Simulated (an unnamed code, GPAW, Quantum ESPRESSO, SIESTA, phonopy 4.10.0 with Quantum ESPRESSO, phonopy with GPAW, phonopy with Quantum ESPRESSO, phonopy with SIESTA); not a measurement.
# KBr (Fm-3m): zone-centre modes from displaced atoms

Is this structure of KBr (Fm-3m) stable at the zone centre, and do the programs agree?

Calculated with Quantum ESPRESSO 7.5; DFT LDA, scalar-relativistic, plane waves, JTH PAW pseudopotentials (first level).

## Step 1: The starting structure

The structure is cubic, space group Fm-3m (No. 225). Conventional cell: a = 6.600 Å, b = 6.600 Å, c = 6.600 Å, α = 90.00°, β = 90.00°, γ = 90.00°. Nearest to K lie 6 Br at 3.30 Å. Br has 6 K at 3.30 Å nearest. Farther neighbours and most contacts between anions are not listed.

Structure file:

```cif
data_structure
_symmetry_space_group_name_H-M 'Fm-3m'
_symmetry_Int_Tables_number 225
_cell_length_a 6.6000
_cell_length_b 6.6000
_cell_length_c 6.6000
_cell_angle_alpha 90.000
_cell_angle_beta 90.000
_cell_angle_gamma 90.000
_cell_volume 287.50
loop_
_atom_site_label
_atom_site_type_symbol
_atom_site_symmetry_multiplicity
_atom_site_Wyckoff_symbol
_atom_site_fract_x
_atom_site_fract_y
_atom_site_fract_z
_atom_site_occupancy
K1 K 4 a 0.00000 0.00000 0.00000 1
Br1 Br 4 b 0.50000 0.00000 0.00000 1
```

## Step 2: A probe with smearing

A cheap run with smearing and empty bands tells whether the crystal has a gap, which sets the smearing width and the k meshes later on.

This step: DFT LDA, scalar-relativistic, plane waves, PAW; PAW set soft_1 (unnamed code).

Contents of input.yaml:

```yaml
crystal:
  lattice:
    - [0.0, 3.3, 3.3]
    - [3.3, 0.0, 3.3]
    - [3.3, 3.3, 0.0]
  atoms:
    - { symbol: K, position: [0.0, 0.0, 0.0] }
    - { symbol: Br, position: [0.5, 0.5, 0.5] }
kpoints:
  mp_grid: { grid: [6, 6, 6] }
hamiltonian:
  xc: lda
  pseudopotentials: { kind: paw, paw: { folder: soft_1 }, xc_functional: pbe }
scf:
  occupations: { method: gaussian, width: 0.1 }
output:
  forces: true
  stress: true
  eigenvalues: true
```

Launch:

```bash
> dft run input.yaml --threads 4 --pin off --max-ram 9216MiB --backend cpu --events-out ev --progress --plain --runs-dir out
```

Numbers of over 12 decimals in the logs are rounded to 6 here.

The log of the run:

```text
Engine: dft, x86_64-unknown-linux-gnu
Pseudopotentials: kind: paw
Pseudopotential: K, paw, valence charge 9, recommended cutoff 420 eV (normal), soft_1/K.paw
Pseudopotential: Br, paw, valence charge 7, recommended cutoff 420 eV (normal), soft_1/Br.paw
Functional definition: SPW92
  exchange = slater_x
  correlation = pw_c
Crystal: 2 atoms, lattice volume = 71.874 Å³
Basis set: ecut = 420 eV, 1411 PW (Γ)
Bands: 12, of which v1, the nominal top of the filled ones, is band 8 counted from 1 (7 counted from 0)
Symmetry: 48 space group operations
Space group: Fm-3m (ITA 225), of the structure as read, at distance tolerance 4.2e-5 Å
k-points: 16 of 216
Non-local potential: K, projectors of the file, l = 0: 3, l = 1: 2, l = 2: 2
Non-local potential: Br, projectors of the file, l = 0: 2, l = 1: 2, l = 2: 2
PAW form: soft (Blöchl's): semilocal exchange-correlation on the pseudo side does not see the compensation charge
[...]
E_ewald      = -799.985846
  E_core_change = 0.464011  (= ΣΔE_core)
  E_smearing   = -0.000000  (= −TS)
  E_closure    = 0.000000  (closes the sum)
  Σ components = -4193.608965   (vs F -4193.608965, Δ=0.00e0)
--- Forces (eV/Å), atoms counted from 1 ---
  atom   1  K     -0.00000000     0.00000000     0.00000000
  atom   2  Br     0.00000000    -0.00000000     0.00000000
  max |Σ_I F_I| component: 1.51e-30 eV/Å
--- Stress (GPa, compression-positive) ---
       -1.641743      -0.000000      -0.000000
        0.000000      -1.641743      -0.000000
        0.000000       0.000000      -1.641743
  P = ⅓ Tr σ = -1.6417 GPa (-16.417 kbar)
--- Band table (eV; the first three rows and the last of 16) ---
  k-point 0: bands = [... 4 lower, -10.3385, 0.7949, 0.7949, 0.7949, 4.8256, 8.1522, 8.1522, 8.1522]
  k-point 1: bands = [... 4 lower, -10.2792, 0.3986, 0.7013, 0.7013, 5.5067, 7.9904, 8.4785, 8.4785]
  k-point 2: bands = [... 4 lower, -10.1694, -0.2043, 0.5263, 0.5263, 6.6371, 8.2191, 9.3483, 9.3483]
  k-point 15: bands = [... 4 lower, -10.2850, 0.0518, 0.2926, 0.3238, 7.1002, 8.3986, 8.7889, 9.7746]
[key lines of the parts left out:]
SCF converged after 7 iterations
Free energy (F): -4193.608965 eV
Fermi energy:    2.811632 eV
```

It took 2.6 s on 4 threads of Intel Xeon at 2.50GHz (Skylake/Cascade Lake), shared host; peak memory 0.31 GiB; 2.6 s of CPU time.

Numbers from this step:

```
pressure          : -1.642 GPa
gap on the k-mesh : 4.031 eV
volume per atom   : 35.94 Å³
```

A gap of 4.0 eV opens on this mesh, so the crystal is taken as an insulator; the start stands at -1.6 GPa.

## Step 3: Relaxing the cell, Quantum ESPRESSO LDA

A level has its own equilibrium cell, which is sought here; levels that aren't relaxed below take the first one's cell. Plane waves with JTH PAW potentials: the basis doesn't move with the atoms and converges with the cutoff.

This step: DFT LDA, scalar-relativistic, plane waves, JTH PAW pseudopotentials (Quantum ESPRESSO 7.5).

Contents of relax.py:

```python
import os
import numpy as np
from ase.io import read, write
from ase.calculators.espresso import Espresso, EspressoProfile
from ase.constraints import FixSymmetry
from ase.optimize import BFGS
from ase.filters import FrechetCellFilter

def calculator(label):
    return Espresso(profile=EspressoProfile(command='mpirun -n 4 pw.x -nk 4', pseudo_dir=os.path.abspath('pseudo')), directory=label,
                    pseudopotentials={'K': 'K.upf', 'Br': 'Br.upf'}, kpts=(6, 6, 6),
                    input_data=dict(ecutwfc=54.0, ecutrho=270.0, occupations='smearing', smearing='gaussian', degauss=0.002, conv_thr=1e-10,
                                    mixing_beta=0.7, electron_maxstep=200, tprnfor=True, tstress=True))

atoms = read('POSCAR')
atoms.set_constraint(FixSymmetry(atoms, symprec=1e-3))
atoms.calc = calculator('relax')
opt = BFGS(FrechetCellFilter(atoms), trajectory='relax.traj')
if not opt.run(fmax=0.002, steps=80):
    raise RuntimeError('relaxation not converged')
print('cell', atoms.cell.cellpar().round(4), 'volume per atom', round(atoms.get_volume() / len(atoms), 4))
```

Contents of POSCAR:

```
K  Br
 1.0000000000000000
     0.0000000000000000    3.2999999999999998    3.2999999999999998
     3.2999999999999998    0.0000000000000000    3.2999999999999998
     3.2999999999999998    3.2999999999999998    0.0000000000000000
 K   Br 
   1   1
Direct
  0.0000000000000000  0.0000000000000000 -0.0000000000000000
  0.5000000000000000  0.5000000000000000  0.5000000000000000
```

Launch:

```bash
> python relax.py
```

The log of the run:

```text
[clock times left out]
Step          Energy          fmax
BFGS:    0    -4188.087503        0.355794
BFGS:    1    -4188.092741        0.332790
BFGS:    2    -4188.123971        0.070997
BFGS:    3    -4188.125164        0.010286
BFGS:    4    -4188.125187        0.000239
cell [ 4.5124  4.5124  4.5124 60.     60.     60.    ] volume per atom 32.4853
```

The steps of the relaxation:

```
step  energy less that of the first step (eV)  volume (Å³)
   1                                   0.0000        71.87
   2                                  -0.0052        71.33
   3                                  -0.0365        63.88
   4                                  -0.0377        65.13
   5                                  -0.0377        64.97
```

```
conventional cell, symmetrised  before  after  change
                         a (Å)   6.600  6.382  -3.3 %
                         b (Å)   6.600  6.382  -3.3 %
                         c (Å)   6.600  6.382  -3.3 %
              volume (Å³/atom)   35.94  32.49  -9.6 %
```

Final coordinates:

```xyz
2
Lattice="0.0000 3.1908 3.1908 3.1908 0.0000 3.1908 3.1908 3.1908 0.0000" Properties=species:S:1:pos:R:3 pbc="T T T"
K     0.0000    0.0000    0.0000
Br    3.1908    3.1908    3.1908
```

Worked out from the results:

| Item | Value |
| --- | --- |
| volume per atom | 32.49 Å³ |

The cutoff is raised for this step, since the stress converges more slowly than the forces and a low one would shrink the cell.

## Step 4: Displaced cells, Quantum ESPRESSO LDA (own cell)

At the zone centre all cells move alike, so single atoms of the unit cell are moved, by 0.02 Å along the few directions that symmetry leaves unlike.

Contents of forces.py:

```python
import os
import numpy as np
from ase.io import read, write
from ase.calculators.espresso import Espresso, EspressoProfile
from glob import glob

def calculator(label):
    return Espresso(profile=EspressoProfile(command='mpirun -n 4 pw.x -nk 4', pseudo_dir=os.path.abspath('pseudo')), directory=label,
                    pseudopotentials={'K': 'K.upf', 'Br': 'Br.upf'}, kpts=(6, 6, 6),
                    input_data=dict(ecutwfc=40.0, ecutrho=200.0, occupations='smearing', smearing='gaussian', degauss=0.002, conv_thr=1e-10,
                                    mixing_beta=0.7, electron_maxstep=200, tprnfor=True, tstress=False))

forces = []
for name in sorted(glob('POSCAR-*')):
    atoms = read(name, format='vasp')
    atoms.calc = calculator(name.replace('POSCAR', 'disp'))
    forces.append(atoms.get_forces())
    print(name, 'energy', round(atoms.get_potential_energy(), 6), 'eV  largest force', round(float(abs(forces[-1]).max()), 5), 'eV/A', flush=True)
np.save('forces.npy', np.array(forces))
```

Contents of POSCAR:

```
K  Br
 1.0000000000000000
     0.0000000000000000    3.1907715000000021    3.1907715000000016
     3.1907715000000021    0.0000000000000000    3.1907715000000021
     3.1907715000000021    3.1907715000000021    0.0000000000000000
 K   Br 
   1   1
Direct
  0.0000000000000000  0.0000000000000000 -0.0000000000000000
  0.5000000000000000  0.5000000000000000  0.5000000000000000
```

Contents of displace.py:

```python
import phonopy
from phonopy.interface.calculator import read_crystal_structure, write_supercells_with_displacements

cell, info = read_crystal_structure('POSCAR', interface_mode='vasp')
ph = phonopy.Phonopy(cell, supercell_matrix=[1, 1, 1], primitive_matrix='P')
ph.generate_displacements(distance=0.02)
write_supercells_with_displacements('vasp', ph.supercell, ph.supercells_with_displacements)
ph.save('phonopy_disp.yaml')
print(len(ph.supercells_with_displacements), 'displaced supercells of', len(ph.supercell), 'atoms')
```

Launch:

```bash
> python displace.py
> python forces.py
```

The log of the run:

```text
POSCAR-001 energy -4188.122622 eV  largest force 0.02302 eV/A
POSCAR-002 energy -4188.122622 eV  largest force 0.02302 eV/A
```

The largest force component is 0.023 eV/Å. The forces are taken at 40 Ry, well under the cutoff of the relaxation, so they carry a larger basis error.

## Step 5: Force constants by phonopy, Quantum ESPRESSO LDA (own cell)

Forces over shifts give the constants, symmetry fills in the rest, and the drift of the forces is removed so that the acoustic modes vanish at Γ.

Contents of phonons.py:

```python
import numpy as np
import phonopy

ph = phonopy.load('phonopy_disp.yaml', produce_fc=False, is_nac=False)
f = np.load('forces.npy')
ph.forces = f - f.mean(axis=1, keepdims=True)
ph.produce_force_constants()
ph.symmetrize_force_constants()
ph.run_qpoints([[0, 0, 0]])
print('THz', np.round(ph.qpoints.frequencies[0], 3))
ph.set_irreps([0, 0, 0], degeneracy_tolerance=0.05)
ph.show_irreps()
```

Launch:

```bash
> python phonons.py
```

The log of the run:

```text
THz [0.    0.    0.    3.893 3.893 3.893]

-------------------------------
  Irreducible representations
-------------------------------
q-point: [0. 0. 0.]
Point group: m-3m
Point group at q-point: m-3m

Original rotation matrices:

     1         2         3         4         5         6
 --------  --------  --------  --------  --------  --------
  1  0  0  -1  0  0   1  1  1  -1 -1 -1   0  1  0   0 -1  0
  0  1  0   0 -1  0   0  0 -1   0  0  1   1  0  0  -1  0  0
  0  0  1   0  0 -1  -1  0  0   1  0  0  -1 -1 -1   1  1  1

     7         8         9        10        11        12
 --------  --------  --------  --------  --------  --------
  0  0 -1   0  0  1  -1 -1 -1   1  1  1   0 -1  0   0  1  0
  1  1  1  -1 -1 -1   0  0  1   0  0 -1  -1  0  0   1  0  0
  0 -1  0   0  1  0   0  1  0   0 -1  0   0  0 -1   0  0  1

    13        14        15        16        17        18
 --------  --------  --------  --------  --------  --------
  0  0  1   0  0 -1  -1  0  0   1  0  0   0  0  1   0  0 -1
 -1 -1 -1   1  1  1   0 -1  0   0  1  0   1  0  0  -1  0  0
  1  0  0  -1  0  0   1  1  1  -1 -1 -1   0  1  0   0 -1  0

    19        20        21        22        23        24
 --------  --------  --------  --------  --------  --------
 -1  0  0   1  0  0  -1 -1 -1   1  1  1   0 -1  0   0  1  0
  1  1  1  -1 -1 -1   0  1  0   0 -1  0   0  0 -1   0  0  1
  0  0 -1   0  0  1   1  0  0  -1  0  0   1  1  1  -1 -1 -1

    25        26        27        28        29        30
 --------  --------  --------  --------  --------  --------
  0  1  0   0 -1  0   0  0 -1   0  0  1   1  0  0  -1  0  0
 -1 -1 -1   1  1  1   0 -1  0   0  1  0   0  0  1   0  0 -1
  0  0  1   0  0 -1  -1  0  0   1  0  0  -1 -1 -1   1  1  1

    31        32        33        34        35        36
 --------  --------  --------  --------  --------  --------
  1  1  1  -1 -1 -1   0  1  0   0 -1  0   0  0 -1   0  0  1
[...]
37        38        39        40        41        42
 --------  --------  --------  --------  --------  --------
[...]
43        44        45        46        47        48
 --------  --------  --------  --------  --------  --------
[...]
Transformation matrix:

 0.000  0.500  0.500
 0.500  0.000  0.500
 0.500  0.500  0.000

Rotation matrices after transformation matrix:

     E         i        C4        S4       C4^2       sgh
 --------  --------  --------  --------  --------  --------
[...]
C4        S4       C4^2       sgh       C2        sgd
 --------  --------  --------  --------  --------  --------
[...]
C4^2       sgh       C2        sgd       C3        S6
 --------  --------  --------  --------  --------  --------
[...]
C2        sgd       C3        S6        C4        S4
 --------  --------  --------  --------  --------  --------
[...]
C3        S6        C2        sgd       C3        S6
 --------  --------  --------  --------  --------  --------
[...]
C4        S4        C3        S6        C4        S4
 --------  --------  --------  --------  --------  --------
[...]
0  1  0   0 -1  0   0  0  1   0  0 -1   0  0  1   0  0 -1
  1  0  0  -1  0  0   1  0  0  -1  0  0   0 -1  0   0  1  0

    C3        S6        C2        sgd       C3        S6
 --------  --------  --------  --------  --------  --------
  0 -1  0   0  1  0  -1  0  0   1  0  0   0 -1  0   0  1  0
  0  0  1   0  0 -1   0  0  1   0  0 -1   0  0 -1   0  0  1
 -1  0  0   1  0  0   0  1  0   0 -1  0   1  0  0  -1  0  0

    C2        sgd       C3        S6        C4        S4
 --------  --------  --------  --------  --------  --------
 -1  0  0   1  0  0   0  1  0   0 -1  0   1  0  0  -1  0  0
  0  0 -1   0  0  1   0  0 -1   0  0  1   0  0 -1   0  0  1
  0 -1  0   0  1  0  -1  0  0   1  0  0   0  1  0   0 -1  0

Character table:

  1 (  -0.000): T1u
    ( 3,   0.0) ( 3, 180.0) ( 1,   0.0) ( 1, 180.0) ( 1, 180.0) ( 1,   0.0)
    ( 1,   0.0) ( 1, 180.0) ( 1, 180.0) ( 1,   0.0) ( 1, 180.0) ( 1,   0.0)
    ( 1, 180.0) ( 1,   0.0) ( 1, 180.0) ( 1,   0.0) ( 0,   0.0) ( 0,   0.0)
    ( 1, 180.0) ( 1,   0.0) ( 0,   0.0) ( 0,   0.0) ( 1,   0.0) ( 1, 180.0)
    ( 0,   0.0) ( 0,   0.0) ( 1, 180.0) ( 1,   0.0) ( 0,   0.0) ( 0,   0.0)
    ( 1,   0.0) ( 1, 180.0) ( 0,   0.0) ( 0,   0.0) ( 1,   0.0) ( 1, 180.0)
    ( 0,   0.0) ( 0,   0.0) ( 1, 180.0) ( 1,   0.0) ( 0,   0.0) ( 0,   0.0)
    ( 1, 180.0) ( 1,   0.0) ( 0,   0.0) ( 0,   0.0) ( 1,   0.0) ( 1, 180.0)

  4 (   3.893): T1u
    ( 3,   0.0) ( 3, 180.0) ( 1,   0.0) ( 1, 180.0) ( 1, 180.0) ( 1,   0.0)
    ( 1,   0.0) ( 1, 180.0) ( 1, 180.0) ( 1,   0.0) ( 1, 180.0) ( 1,   0.0)
    ( 1, 180.0) ( 1,   0.0) ( 1, 180.0) ( 1,   0.0) ( 0,   0.0) ( 0,   0.0)
    ( 1, 180.0) ( 1,   0.0) ( 0,   0.0) ( 0,   0.0) ( 1,   0.0) ( 1, 180.0)
    ( 0,   0.0) ( 0,   0.0) ( 1, 180.0) ( 1,   0.0) ( 0,   0.0) ( 0,   0.0)
    ( 1,   0.0) ( 1, 180.0) ( 0,   0.0) ( 0,   0.0) ( 1,   0.0) ( 1, 180.0)
    ( 0,   0.0) ( 0,   0.0) ( 1, 180.0) ( 1,   0.0) ( 0,   0.0) ( 0,   0.0)
    ( 1, 180.0) ( 1,   0.0) ( 0,   0.0) ( 0,   0.0) ( 1,   0.0) ( 1, 180.0)
```

Numbers from this step:

| Item | Value |
| --- | --- |
| highest optical zone-centre mode (no LO-TO term) | 129.8 cm⁻¹ |
| lowest optical zone-centre mode | 129.8 cm⁻¹ |

No LO-TO term; unit eigenvectors of the mass-weighted matrix. Modes at Γ, with each element's share of the kinetic energy:

```
mode  frequency (cm⁻¹)  symmetry  K %  Br %
   1               0.0       T1u   33    67
   2               0.0       T1u   33    67
   3               0.0       T1u   33    67
   4             129.8       T1u   67    33
   5             129.8       T1u   67    33
   6             129.8       T1u   67    33
```

Displacements in mode 4 (129.8 cm⁻¹), the largest set to 1:
```
K1   0.00  0.00  1.00
Br2  0.00  0.00 -0.49
```

The lowest optical mode at Γ lies at 130 cm⁻¹.

## Step 6: Relaxing the cell, GPAW LDA

A level has its own equilibrium cell, which is sought here; levels that aren't relaxed below take the first one's cell. Plane waves don't move with the atoms and converge with the cutoff; the PAW setups add fixed atomic parts.

This step: DFT LDA, scalar-relativistic, plane waves, GPAW PAW setups (GPAW 26.7.0).

Contents of relax.py:

```python
import os
import numpy as np
from ase.io import read, write
from gpaw import GPAW, PW, FermiDirac
from ase.constraints import FixSymmetry
from ase.optimize import BFGS
from ase.filters import FrechetCellFilter

def calculator(label):
    return GPAW(mode=PW(650), xc='LDA', kpts={'size': (6, 6, 6), 'gamma': True}, occupations=FermiDirac(0.01),
                convergence={'forces': 1e-4, 'density': 1e-7}, maxiter=200, txt=label + '.txt')

atoms = read('POSCAR')
atoms.set_constraint(FixSymmetry(atoms, symprec=1e-3))
atoms.calc = calculator('relax')
opt = BFGS(FrechetCellFilter(atoms), trajectory='relax.traj')
if not opt.run(fmax=0.002, steps=80):
    raise RuntimeError('relaxation not converged')
print('cell', atoms.cell.cellpar().round(4), 'volume per atom', round(atoms.get_volume() / len(atoms), 4))
```

POSCAR is that of step 4.

Launch:

```bash
> mpirun -n 4 gpaw python relax.py
```

The log of the run:

```text
[clock times left out]
Step          Energy          fmax
BFGS:    0       -7.042995        0.020356
BFGS:    1       -7.043012        0.018590
BFGS:    2       -7.043083        0.000105
cell [ 4.5049  4.5049  4.5049 60.     60.     60.    ] volume per atom 32.3224
cell [ 4.5049  4.5049  4.5049 60.     60.     60.    ] volume per atom 32.3224
cell [ 4.5049  4.5049  4.5049 60.     60.     60.    ] volume per atom 32.3224
cell [ 4.5049  4.5049  4.5049 60.     60.     60.    ] volume per atom 32.3224
```

The steps of the relaxation:

```
step  energy less that of the first step (eV)  volume (Å³)
   1                                   0.0000        64.97
   2                                   0.0000        64.94
   3                                  -0.0001        64.64
```

```
conventional cell, symmetrised  before  after  change
                         a (Å)   6.382  6.371  -0.2 %
                         b (Å)   6.382  6.371  -0.2 %
                         c (Å)   6.382  6.371  -0.2 %
              volume (Å³/atom)   32.49  32.32  -0.5 %
```

Final coordinates:

```
K Br
1.0
     0.00000    3.18543    3.18543
     3.18543    0.00000    3.18543
     3.18543    3.18543    0.00000
K Br
1 1
Direct
  0.00000 0.00000 0.00000
  0.50000 0.50000 0.50000
```

Numbers from this step:

```yaml
volume_per_atom: 32.32 Å³
```

Its volume is 0.5 % below that of the first level. The cutoff is raised for this step, since the stress converges more slowly than the forces and a low one would shrink the cell.

## Step 7: Forces on displaced atoms, GPAW LDA (own cell)

Contents of forces.py:

```python
import os
import numpy as np
from ase.io import read, write
from gpaw import GPAW, PW, FermiDirac
from glob import glob
from ase.parallel import parprint, world

def calculator(label):
    return GPAW(mode=PW(600), xc='LDA', kpts={'size': (6, 6, 6), 'gamma': True}, occupations=FermiDirac(0.01),
                convergence={'forces': 1e-4, 'density': 1e-7}, maxiter=200, txt=label + '.txt')

forces = []
for name in sorted(glob('POSCAR-*')):
    atoms = read(name, format='vasp')
    atoms.calc = calculator(name.replace('POSCAR', 'disp'))
    forces.append(atoms.get_forces())
    parprint(name, 'energy', round(atoms.get_potential_energy(), 6), 'eV  largest force', round(float(abs(forces[-1]).max()), 5), 'eV/A', flush=True)
if world.rank == 0:
    np.save('forces.npy', np.array(forces))
```

Contents of POSCAR:

```
K  Br
 1.0000000000000000
     0.0000000000000000    3.1854289000000002    3.1854289000000011
     3.1854289000000007    0.0000000000000000    3.1854289000000002
     3.1854289000000007    3.1854288999999989    0.0000000000000000
 K   Br 
   1   1
Direct
  0.0000000000000000  0.0000000000000000  0.0000000000000000
  0.5000000000000001  0.4999999999999999  0.5000000000000000
```

displace.py is that of step 4.

Launch:

```bash
> python displace.py
> mpirun -n 4 gpaw python forces.py
```

The log of the run:

```text
POSCAR-001 energy -7.042196 eV  largest force 0.02313 eV/A
POSCAR-002 energy -7.042196 eV  largest force 0.02313 eV/A
```

Worked out from the results:

```
net force left over, by displaced cell : 0, 0 eV/Å
```

The largest force component is 0.023 eV/Å.

(Continued in part 2 of 2.)

[Host names and launcher messages were left out of these logs when they were recorded.]

[Logs are printed without paths, hosts, clocks, repeated set-up lines and the standing remarks that a program may print on its own settings, such as how far it seeks lower states.]

[Hosts, paths, dates, database ids (printed as entryN), source tags and the programs' standing remarks are cut or masked in the printed files.]
